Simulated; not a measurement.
# MnO2: parallel and opposed starts, part 2 of 2

Does MnO2 prefer parallel or opposed moments?

Plane-wave spin-polarised DFT; first run at PBEsol with U = 4 eV on Mn d; each input names its own settings.

So far, largest site moment (μB): step 2 (run 1 (ferro +)) 2.76; step 3 (order 2, typed as antiferro q=(0,1/2,0) +−) 2.67.

**4. Run 3 (antiferro q=(0,1/2,1/2) +−)**

Level of this step: PBEsol with U = 4 eV on Mn d; plane-wave spin-polarised DFT, collinear, PAW, self-consistent single point; PAW set soft_1.

The density is converged from the given moments; the state reached depends on that start.

The shells start from the occupation matrices of the lowest run so far, in the hope that the orders share one orbital state.

This order needs a doubled cell of 6 atoms.

This run holds the same structure in another cell (c 4.601 → 5.416 Å, α 90.0 → 58.2°, β 90.0 → 105.3°).

input.yaml

```yaml
crystal:
  lattice:
    - [2.8565781804, 0.0, 0.0]
    - [-2.8565781804, 4.9477385444, 0.0]
    - [-1.4282890902, 2.4738692722, 4.6013740589]
  atoms:
    - { symbol: Mn, position: [0.0, 0.75, 0.5], spin: 4.5 }
    - { symbol: Mn, position: [0.0, 0.25, 0.5], spin: -4.5 }
    - { symbol: O, position: [0.66666667, 0.01981295, 0.29370743] }
    - { symbol: O, position: [0.66666667, 0.51981295, 0.29370743] }
    - { symbol: O, position: [0.33333333, 0.98018705, 0.70629257] }
    - { symbol: O, position: [0.33333333, 0.48018705, 0.70629257] }
magnetization:
  spin_polarized: true
kpoints:
  mp_grid: { grid: [12, 6, 12] }
hamiltonian:
  xc: pbesol
  hubbard:
    occupation_matrices:
      a0_more:
        matrix:
          - [0.9915, 0.0, 0.0, 0.0, 0.0]
          - [0.0, 0.739, 0.0, 0.0, -0.2145]
          - [0.0, 0.0, 0.739, -0.2145, 0.0]
          - [0.0, 0.0, -0.2145, 0.8116, 0.0]
          - [0.0, -0.2145, 0.0, 0.0, 0.8116]
      a0_less:
        matrix:
          - [0.0988, 0.0, 0.0, 0.0, 0.0]
          - [0.0, 0.217, 0.0, 0.0, 0.103]
          - [0.0, 0.0, 0.217, 0.103, 0.0]
          - [0.0, 0.0, 0.103, 0.201, 0.0]
          - [0.0, 0.103, 0.0, 0.0, 0.201]
    sites:
      - { site: 0, l: d, u_eff: 4.0, starting_ns: [{ spin: up, occupation_matrix: a0_more }, { spin: down, occupation_matrix: a0_less }] }
      - { site: 1, l: d, u_eff: 4.0, starting_ns: [{ spin: up, occupation_matrix: a0_less }, { spin: down, occupation_matrix: a0_more }] }
  pseudopotentials: { kind: paw, paw: { folder: soft_1 }, xc_functional: pbe }
scf:
  occupations: { method: fermi_dirac, width: 0.05 }
  lower_state_search: "off"
checkpoint:
  write: ground.run
  compress: false
  write_wavefunctions: false
  write_every: 100000
```

On the command line:

```bash
$ dft run input.yaml --threads 4 --pin off --max-ram 8192MiB --backend cpu --events-out ev --progress --plain --runs-dir out
```

Numbers of over 12 decimals in the logs are rounded to 6 here.

The program printed:

```text
[...]
Crystal: 6 atoms, lattice volume = 65.034 Å³
Basis set: ecut = 420 eV, 1259 PW (Γ)
Bands: 38, of which v1, the nominal top of the filled ones, is band 27 counted from 1 (26 counted from 0)
Symmetry: 4 space group operations
[...]
k-points: 242 of 864
[...]
Starting moments: Σ|m| = 9 μB on 2 of 6 sites
[...]
Free energy (F): -9975.360307 eV
[...]
Internal energy: -9975.360307 eV  (E = F + TS)
E sigma→0 (E₀):  -9975.360307 eV
Fermi energy:    8.068730 eV
[...]
--- Specified on-site occupations, and those of the state reported ---
  electrons in the specified blocks: 10.0550 specified, 10.0688 found
[...]
Occupation matrices written to <dir>
[key lines of the parts left out:]
SCF converged after 13 iterations
Magnetization: 0.0000 μB (27.0000 up, 27.0000 down)
```

Run time: 11 s. Hardware: 4 threads of Arm Neoverse V2, shared host; peak memory 1.1 GiB; 42 s of CPU time.

Site moment by atom:

```tsv
atom	site moment (μB)
Mn1	2.67
Mn2	-2.67
O3	-0.03
O4	0.03
O5	0.03
O6	-0.03
```

The run ends antiferromagnetic, with moments up to 2.67 μB, 19.3 meV an atom above the first run in free energy.

**5. Run 4 (antiferro q=(0,0,1/2) +−)**

The density is converged from the given moments; the state reached depends on that start.

To compare like with like, the orbital state of the lowest run so far is carried over.

This order needs a doubled cell of 6 atoms.

This run holds the same structure in another cell (b 5.713 → 2.857 Å, c 5.416 → 9.203 Å, α 58.2 → 90.0°, β 105.3 → 90.0°).

input.yaml, the sections that differ from step 4:

```yaml
crystal:
  lattice:
    - [2.8565781804, 0.0, 0.0]
    - [-1.4282890902, 2.4738692722, 0.0]
    - [0.0, 0.0, 9.2027481178]
  atoms:
    - { symbol: Mn, position: [0.0, 0.0, 0.25], spin: 4.5 }
    - { symbol: Mn, position: [0.0, 0.0, 0.75], spin: -4.5 }
    - { symbol: O, position: [0.66666667, 0.33333333, 0.146853715] }
    - { symbol: O, position: [0.66666667, 0.33333333, 0.646853715] }
    - { symbol: O, position: [0.33333333, 0.66666667, 0.353146285] }
    - { symbol: O, position: [0.33333333, 0.66666667, 0.853146285] }
kpoints:
  mp_grid: { grid: [12, 12, 3] }
# magnetization, hamiltonian, scf, checkpoint: as in step 4
```

The program printed:

```text
[...]
Crystal: 6 atoms, lattice volume = 65.034 Å³
Basis set: ecut = 420 eV, 1255 PW (Γ)
Bands: 38, of which v1, the nominal top of the filled ones, is band 27 counted from 1 (26 counted from 0)
Symmetry: 12 space group operations
[...]
k-points: 50 of 432
[...]
Starting moments: Σ|m| = 9 μB on 2 of 6 sites
[...]
Free energy (F): -9975.474092 eV
[...]
Internal energy: -9975.474092 eV  (E = F + TS)
E sigma→0 (E₀):  -9975.474092 eV
Fermi energy:    8.176691 eV
[...]
--- Specified on-site occupations, and those of the state reported ---
  electrons in the specified blocks: 10.0550 specified, 10.0545 found
[...]
Occupation matrices written to <dir>
[key lines of the parts left out:]
SCF converged after 19 iterations
Magnetization: 0.0000 μB (27.0000 up, 27.0000 down)
```

The job ended after 3.6 s (4 threads; peak memory 0.49 GiB; 13 s of CPU time).

The run ends antiferromagnetic, with moments up to 2.76 μB, 0.365 meV an atom above the first run in free energy.

**6. Energies of the orders**

Lowest of the starts tried; no proof of the ground state. Ranking, by row:

```tsv
typed order	final state	order kept	energy over the lowest (meV an atom)	energy (meV a magnetic atom)	largest moment (μB)	net moment (μB a cell)	atoms
ferro +	ferromagnetic	yes	0	0	2.763	3	3
antiferro q=(0,0,1/2) +-	antiferromagnetic	yes	0.365	1.095	2.762	0	6
antiferro q=(0,1/2,1/2) +-	antiferromagnetic	yes	19.33	57.99	2.671	0	6
antiferro q=(0,1/2,0) +-	antiferromagnetic	yes	19.37	58.12	2.671	0	6
```

**7. Do the couplings give these energies?**

Couplings from a run on the lowest state (constrained moments), the nearest shells, then any above a tenth of the largest J:

```tsv
pair	distance (Å)	mean J (meV)	range within the shell (meV)
Mn–Mn	2.86	7.11	0
Mn–Mn	4.60	0.0218	0
Mn–Mn	4.95	0.122	0
Mn–Mn	5.42	0.0342	0
Mn–Mn	5.71	-0.645	0
Mn–Mn	6.76	0.0073	0.010
Mn–Mn	7.34	-0.00127	0
Mn–Mn	7.56	0.0153	0
```

With E = −Σ J e·e over ordered pairs, summed pair by pair out to 11.43 Å, the orders cost (meV a magnetic atom):

```tsv
typed order	self-consistent	from the couplings
ferro +	0.0	0.0
antiferro q=(0,0,1/2) +-	1.1	1.1
antiferro q=(0,1/2,1/2) +-	58.0	58.4
antiferro q=(0,1/2,0) +-	58.1	58.7
```

**8. Results**

| Quantity | Value |
| --- | --- |
| lowest state found | ferromagnetic (typed ferro +) |
| largest site moment in that state | 2.76 μB |
| net moment a cell in that state | 3 μB |
| next state | antiferromagnetic, 1.09 meV a magnetic atom higher |

In words: Of the runs that finished, the ferromagnetic state from the start «ferro +» lies lowest, with moments up to 2.76 μB, 1.1 meV a magnetic atom below the next, an antiferromagnetic state. The two lowest states lie so close that the mesh, the functional or spin–orbit coupling could swap them. The moments on Mn change by no more than 4 % between the orders, so they keep their size. The couplings rank the orders as the self-consistent runs do; the largest miss is 0.536 meV, on an order at 58.1 meV.

**Limits.** The k meshes of the cells are not all equivalent, which blurs small differences. Only 4 distinct end states were reached, which is no proof of the ground state: further patterns and wavevectors are not in the ranking. The cell is a computed entry of a database, at its computed volume; whether it is the phase that this substance takes at low temperature was not checked, so the results belong to this structure alone.

[Logs and program files are shortened in this print: banners, set-up blocks, solver, clock and traceback lines can be left out without a mark of their own.]

[Logs are printed without paths, hosts, clocks, repeated set-up lines and the standing remarks that a program may print on its own settings, such as how far it seeks lower states.]

[Hosts, paths, dates, database ids (printed as entryN), source tags and the programs' standing remarks are cut or masked in the printed files.]

[Where a cell is said to come from a database of computed structures, the database is the Materials Project.]
